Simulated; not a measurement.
# Angle-resolved view of bilayer NbS2Br2, part 3 of 3

How far below the vacuum do the levels of bilayer NbS2Br2 lie, and where along the normal do they sit?

DFT, LDA, plane-wave PAW, default files, scalar-relativistic (the session's first sound run).

So far, ionisation potential, upper face (eV): step 2 (bands by layer, LDA) 5.61; step 3 (with PBEsol) 5.41.

## 4. Maps in the surface zone (continued)

A(k, E = -0.30 eV), top over kx and ky. Zero: valence-band maximum; centre [0, 0, 0]; axes [1, 0, 0], [0, 1, 0].

Ten even steps from '_' (0.86 eV⁻¹) to '@' (1.25 eV⁻¹):
```
==::::::::--==++****++--::::::::::........________
--::::::::--==++++==--::....::::::::........______
::....::::::----==--::..__..::------::::::........
..__......::::::--::::..__..::======--::::::::::::
______........::::::::....::==++++++==--::::::::--
________........::::::::::==**####**==--::..::--==
__________..........::--==**%%%%%%**==::......--++
__________________..::--++%%@@@@%%**--..____..--**
..________________..::==##@@@@@@%%++--..__..::==**
......____________..--++##@@@@@@##==::....::--==**
::........________::==**%%@@@@%%++--::::::::--==++
::::........____..--++##%%%%%%**==--::::::::--====
----::::::......--==**%%%%%%**==--......::::::----
====--::::::::--==**%%%%%%##++--..____........::::
++==--::::::::--++%%@@@@%%**==::________........::
**==--::....::==##@@@@@@##++--..____________......
**==::..__..--++%%@@@@@@##==::..________________..
**--..____..--**%%@@@@%%++--::..__________________
++--......::==**%%%%%%**==--::..........__________
==--::..::--==**####**==::::::::::........________
--::::::::--==++++++==::....::::::::........______
::::::::::::--======::..__..::::--::::::......__..
........::::::------::..__..::--==----::::::....::
______........::::::::....::--==++++==--::::::::--
________........::::::::::--++****++==--::::::::==
```
Columns: kx (Å⁻¹) from -0.676 to 0.676; rows upwards: ky (Å⁻¹) from -0.676 to 0.676.

A(k, E = -0.80 eV), top over kx and ky. Zero: valence-band maximum; centre [0, 0, 0]; axes [1, 0, 0], [0, 1, 0].

Ten even steps from '_' (0.61 eV⁻¹) to '@' (1.33 eV⁻¹):
```
::......::==##%%%%%%##==::....::::::......________
......::--==**######++--....::::----::::....______
__....::::--==++**++--::....::==++====--::....____
____....::::--====--::....::==******++==::::......
______......::::--::......--**%%%%##**==--::....::
__________......::::....::==%%@@%%%%##==::....::--
______________........::--**@@@@@@%%**--......--++
____________________..::--##@@@@@@%%++::....::==##
..____________________..--**%%@@%%++--......--**@@
......________________..::==**##++--::....::==##%%
::::......______________..::------::....::--++##%%
----::::....______________..............::--==**##
++==--::::....______________________....::::--==++
##**==--::..............______________....::::----
%%##++--::....::------::..______________......::::
%%##==::....::--++##**==::..________________......
@@**--......--++%%@@%%**--..____________________..
##==::....::++%%@@@@@@##--::..____________________
++--......--**%%@@@@@@**--::........______________
--::....::==##%%%%@@%%==::....::::......__________
::....::--==**##%%%%**--......::--::::......______
......::::==++******==::....::--====--::::....____
____....::--====++==::....::--++**++==--::::....__
______....::::----::::....--++######**==--::......
________......::::::....::==##%%%%%%##==::......::
```
Columns: kx (Å⁻¹) from -0.676 to 0.676; rows upwards: ky (Å⁻¹) from -0.676 to 0.676.

Levels are drawn here with a half width of 0.2 eV, so heights of A(k,E) don't compare between steps with other widths.

In the map at -0.30 eV the intensity peaks 0.25 Å⁻¹ from the map's centre (the map runs past the first zone), and 100 % of the points pass 30 % of that peak; the grid step of 0.06 Å⁻¹ is coarse against sharp contours.

## 5. Results

| Quantity | Value |
| --- | --- |
| ionisation potential | 5.61 eV |
| electron affinity (Kohn–Sham) | 4.38 eV |

In words: The valence top of bilayer NbS2Br2 lies 5.61 eV below the vacuum and the lowest empty level 4.38 eV. At 21.2 eV the valence spectrum has its highest listed peaks within 9.55 eV at 0.2 eV (Nb 4d), 2.1 eV (Br 4p) and 3.6 eV (Br 4p). At 1486.7 eV the valence spectrum has its highest listed peaks within 13 eV at 2.1 eV (Br 4p), 3.6 eV (Br 4p) and 11.1 eV (S 3s), and the deeper Br 4s line at 14.7 eV is higher still. The shell named is the one with most of the intensity, cross sections included, not always the one with most states there. In the main run, from 1486.7 eV towards hard X-rays the Br 4s share grows by 19 points, as its cross section falls more slowly with photon energy than those of the shells it gains on. With PBEsol, the ionisation potential moves from 5.61 to 5.41 eV. The structure comes from a computed Materials Project entry, not from a measurement. The in-plane lattice is the parent's, not this functional's own, and band edges are sensitive to such strain. The affinity uses the Kohn–Sham gap, which is too small, so the true affinity is lower and the true ionisation potential usually higher.

Run times and hardware (NbS2Br2, 20 atoms, k-mesh 6×6×1, cutoff 420 eV), all on 8 threads of Arm Neoverse V1, shared host:

| run | level | wall time |
| --- | --- | --- |
| SCF, states at listed k-points and DOS | LDA | 61 s |
| SCF and states at listed k-points | PBEsol | 60 s |
| SCF and states at listed k-points | LDA | 6.4 min |

[Logs are printed without paths, hosts, clocks, repeated set-up lines and the standing remarks that a program may print on its own settings, such as how far it seeks lower states.]

[Hosts, paths, dates, database ids (printed as entryN), source tags and the programs' standing remarks are cut or masked in the printed files.]

[Maps of the electrostatic potential energy from the program leave out the sawtooth potential of an applied field or a dipole correction, so their vacuum need not be flat; work functions include it.]
